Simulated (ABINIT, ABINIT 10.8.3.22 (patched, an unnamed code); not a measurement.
# NaHO (R3m): bands and cutoff in G0W0 with ABINIT

Aim: raise bands and screening cutoff together for NaHO (R3m) and follow gap and time.

Program: ABINIT 10.8.3.22 (patched build). Level of theory: LDA and many-body steps on it, plane waves. Results are calculated unless marked as measured.

Most raw output is cut from this account.

### 1. Starting point

It takes space group R3m (No. 160, trigonal). Conventional cell: a = 3.811 Å, b = 3.811 Å, c = 7.622 Å, α = 90.00°, β = 90.00°, γ = 120.00°. Na has 3 H at 2.26 Å and 6 O at 2.44 to 2.65 Å nearest. Nearest to H lie 1 O at 0.97 Å and 3 Na at 2.26 Å. O has 1 H at 0.97 Å and 6 Na at 2.44 to 2.65 Å nearest. Farther neighbours and most contacts between anions are not listed.

The cell and positions are those that the Materials Project relaxed with its own functionals (PBE, PBE+U or r2SCAN), kept fixed.

### 2. Empty states on the mesh, 4×4×4 mesh, 63 bands

This step: ABINIT 10.8.3.22 (patched build); DFT, LDA, plane waves, norm-conserving pseudopotentials.

The sums over transitions need many empty states on a uniform mesh; this step solves for them.

Input file run.abi:

```
acell 3*1.0 Angstrom
rprim 
  1.905653384186 1.100229494321 2.540512334809
  -1.905653384186 1.100229494321 2.540512334809
  -0.000000000000 -2.200458988704 2.540512334782
ntypat 3
znucl 11 1 8
natom 3
typat 1 2 3
xred 
  0.014030000000 0.014030000000 0.014030000000
  0.613306000000 0.613306000000 0.613306000000
  0.485869000000 0.485869000000 0.485869000000
pp_dirpath "pseudos"
pseudos "Na.upf, H.upf, O.upf"
ecut 38
ngkpt 4 4 4
nshiftk 1
shiftk 0 0 0
kptopt 1
chksymbreak 0
iscf -2
irdden 1
istwfk *1
nband 63
nbdbuf 4
tolwfr 1e-09
nstep 60
prtvol 0
indata_prefix "in"
outdata_prefix "out"
tmpdata_prefix "tmp"
```

The run is started by

```
> abinit run.abi > log
```

Run time: 60 s. Hardware: 1 MPI rank of Arm Neoverse N1, shared host; peak memory 0.09 GiB.

This step gave:

* gap: 3.075 eV
* k of the valence top: 0, 0, 0
* k of the conduction bottom: 0, 0, 0
* least direct gap: 3.075 eV
* k points computed: 13
* lowest point of the top converged band, above the valence top: 72.7023 eV

On this mesh the gap is 3.075 eV.

The density comes from a self-consistent run that is not shown.

### 3. Screening, 4×4×4 mesh, 16 bands, screening to 62.6 eV

The RPA dielectric matrix is built and inverted for each q.

This step: RPA screening on LDA, plane waves, norm-conserving pseudopotentials.

Edit run.abi of step 2 so:

```diff
@@ -21,10 +21,11 @@
 chksymbreak 0
-iscf -2
-irdden 1
 istwfk *1
-nband 63
-nbdbuf 4
-tolwfr 1e-09
-nstep 60
-prtvol 0
+occopt 1
+irdwfk 1
+optdriver 3
+nband 16
+ecuteps 2.3
+inclvkb 2
+awtr 1
+symchi 1
 indata_prefix "in"
```

The run is started by

```
> abinit run.abi > log
```

Wall time 14 s (1 MPI rank); peak memory 0.14 GiB.

This step gave:

- ε∞ with local fields, on this mesh, along the program's q direction: 2.336
- the same without local fields: 2.495
- plasma frequency: 26.27 eV
- plane waves in the screening matrix: 33

Local fields lower ε∞ by 6 %. On a Γ-centred mesh this coarse the value itself is usually too large, while a short band sum pulls it down.

### 4. 16 bands, 62.6 eV

The self-energy is evaluated for the states that the input lists, and the levels follow from it, in one-shot runs by the linearised quasiparticle equation.

This step: G0W0 on LDA, plane waves, norm-conserving pseudopotentials.

Edit run.abi of step 3 so:

```diff
@@ -24,8 +24,15 @@
 irdwfk 1
-optdriver 3
+optdriver 4
 nband 16
+gwcalctyp 0
+ecutsigx 38
+symsigma 1
+nkptgw 1
+kptgw 
+  0.0000000000 0.0000000000 0.0000000000
+bdgw 
+  7 11
 ecuteps 2.3
-inclvkb 2
-awtr 1
-symchi 1
+irdscr 1
+ppmodel 1
 indata_prefix "in"
```

The run is started by

```
> abinit run.abi > log
```

The job ended after 4 s (1 MPI rank; peak memory 0.15 GiB).

Numbers from this step:

* G0W0 gap on the points computed: 6.246 eV
* starting gap on the mesh: 3.075 eV
* k of the valence top: 0, 0, 0
* k of the conduction bottom: 0, 0, 0
* Z at the valence top: 0.787
* Z at the conduction bottom: 0.866
* least direct G0W0 gap on the computed points: 6.246 eV

The gap on the mesh goes from 3.07 eV to 6.25 eV, a correction of +3.17 eV.

### 5. Screening, 4×4×4 mesh, 29 bands, screening to 114.3 eV

This step: RPA screening on LDA, plane waves, norm-conserving pseudopotentials.

Edit run.abi of step 4 so:

```diff
@@ -24,15 +24,8 @@
 irdwfk 1
-optdriver 4
-nband 16
-gwcalctyp 0
-ecutsigx 38
-symsigma 1
-nkptgw 1
-kptgw 
-  0.0000000000 0.0000000000 0.0000000000
-bdgw 
-  7 11
-ecuteps 2.3
-irdscr 1
-ppmodel 1
+optdriver 3
+nband 29
+ecuteps 4.2
+inclvkb 2
+awtr 1
+symchi 1
 indata_prefix "in"
```

The run is started by

```
> abinit run.abi > log
```

Run time: 32 s. Hardware: 1 MPI rank; peak memory 0.16 GiB.

This step gave:

```yaml
eps_infinity_with_local_fields_on_this_mesh_along_the_program_s_q_direction: 2.365
the_same_without_local_fields: 2.577
plasma_frequency: 26.27 eV
plane_waves_in_the_screening_matrix: 89
```

### 6. 29 bands, 114.3 eV

This step: G0W0 on LDA, plane waves, norm-conserving pseudopotentials.

Edit run.abi of step 5 so:

```diff
@@ -24,8 +24,15 @@
 irdwfk 1
-optdriver 3
+optdriver 4
 nband 29
+gwcalctyp 0
+ecutsigx 38
+symsigma 1
+nkptgw 1
+kptgw 
+  0.0000000000 0.0000000000 0.0000000000
+bdgw 
+  7 11
 ecuteps 4.2
-inclvkb 2
-awtr 1
-symchi 1
+irdscr 1
+ppmodel 1
 indata_prefix "in"
```

The run is started by

```
> abinit run.abi > log
```

The job ended after 5.2 s (1 MPI rank; peak memory 0.16 GiB).

This step gave:

| Property | Result |
| --- | --- |
| G0W0 gap on the points computed | 5.98 eV |
| starting gap on the mesh | 3.075 eV |
| k of the valence top | 0, 0, 0 |
| k of the conduction bottom | 0, 0, 0 |
| Z at the valence top | 0.788 |
| Z at the conduction bottom | 0.864 |
| least direct G0W0 gap on the computed points | 5.98 eV |

Against G0W0 in ABINIT (4×4×4 mesh, 16 bands, screening to 62.6 eV, Godby-Needs plasmon pole), the gap moves by −0.266 eV.

### 7. Screening, 4×4×4 mesh, 59 bands, screening to 176.9 eV

This step: RPA screening on LDA, plane waves, norm-conserving pseudopotentials.

Edit run.abi of step 6 so:

```diff
@@ -24,15 +24,8 @@
 irdwfk 1
-optdriver 4
-nband 29
-gwcalctyp 0
-ecutsigx 38
-symsigma 1
-nkptgw 1
-kptgw 
-  0.0000000000 0.0000000000 0.0000000000
-bdgw 
-  7 11
-ecuteps 4.2
-irdscr 1
-ppmodel 1
+optdriver 3
+nband 59
+ecuteps 6.5
+inclvkb 2
+awtr 1
+symchi 1
 indata_prefix "in"
```

The run is started by

```
> abinit run.abi > log
```

Wall time 1.8 min (1 MPI rank); peak memory 0.27 GiB.

This step gave:

```yaml
eps_infinity_with_local_fields_on_this_mesh_along_the_program_s_q_direction: 2.373
the_same_without_local_fields: 2.607
plasma_frequency: 26.27 eV
plane_waves_in_the_screening_matrix: 161
```

### 8. 59 bands, 176.9 eV

This step: G0W0 on LDA, plane waves, norm-conserving pseudopotentials.

Edit run.abi of step 7 so:

```diff
@@ -24,8 +24,15 @@
 irdwfk 1
-optdriver 3
+optdriver 4
 nband 59
+gwcalctyp 0
+ecutsigx 38
+symsigma 1
+nkptgw 1
+kptgw 
+  0.0000000000 0.0000000000 0.0000000000
+bdgw 
+  7 11
 ecuteps 6.5
-inclvkb 2
-awtr 1
-symchi 1
+irdscr 1
+ppmodel 1
 indata_prefix "in"
```

The run is started by

```
> abinit run.abi > log
```

Run time: 12 s. Hardware: 1 MPI rank; peak memory 0.29 GiB.

Numbers from this step:

| Property | Result |
| --- | --- |
| G0W0 gap on the points computed | 6.027 eV |
| starting gap on the mesh | 3.075 eV |
| k of the valence top | 0, 0, 0 |
| k of the conduction bottom | 0, 0, 0 |
| least direct G0W0 gap on the computed points | 6.027 eV |

Against G0W0 in ABINIT (4×4×4 mesh, 29 bands, screening to 114.3 eV, Godby-Needs plasmon pole), the gap moves by +0.047 eV.

### 9. The runs together

Times are wall times on 1 MPI rank of Arm Neoverse N1, shared host, good to a factor of about two. A run's time includes the screening step that it read.

| run | mesh | bands | screening cutoff (eV) | DFT gap (eV) | gap on the mesh (eV) | direct (eV) | ε∞ used | time |
| --- | --- | --- | --- | --- | --- | --- | --- | --- |
| 16 bands, 62.6 eV | 4×4×4 | 16 | 62.6 | 3.075 | 6.246 | 6.246 | 2.34 | 18 s |
| 29 bands, 114.3 eV | 4×4×4 | 29 | 114.3 | 3.075 | 5.980 | 5.980 | 2.36 | 37 s |
| 59 bands, 176.9 eV | 4×4×4 | 59 | 176.9 | 3.075 | 6.027 | 6.027 | 2.37 | 2 min |

### 10. Outcome

- 16 bands, 62.6 eV: 6.246 eV
- 29 bands, 114.3 eV: 5.980 eV
- 59 bands, 176.9 eV: 6.027 eV
- known limits: not at the basis limit; coarse k mesh

**Reading.** From the first rung to the last the gap moves by −0.22 eV for 6.7 times the time. The gap turns back along the series, so no limit is drawn from it. In the G0W0 runs levels were corrected at 1 k point alone, so a gap called «on the mesh» is the least over those, and an edge elsewhere would be missed. The 4×4×4 mesh is coarse for this cell, which bears on the long-range parts of exchange and screening.

[Paths, hosts, dates, memory and timing lines, banners, echoed tables and standing remarks are left out of the program output.]

[Logs are printed without paths, hosts, clocks, repeated set-up lines and the standing remarks that a program may print on its own settings, such as how far it seeks lower states.]

[Runs of the session that timed out or met a known fault of the program may be left out.]

[Hosts, paths, dates, database ids (printed as entryN), source tags and the programs' standing remarks are cut or masked in the printed files.]

[G0W0 gaps are taken among the corrected bands and points alone; a level outside them can change the order at an edge.]

[Where the unnamed code stands beside ABINIT at settings called matched, ABINIT's density can come from a denser mesh and the files from another edition; pairs whose starting gaps differed by over 0.03 eV were left out, so agreement reads better than it is.]
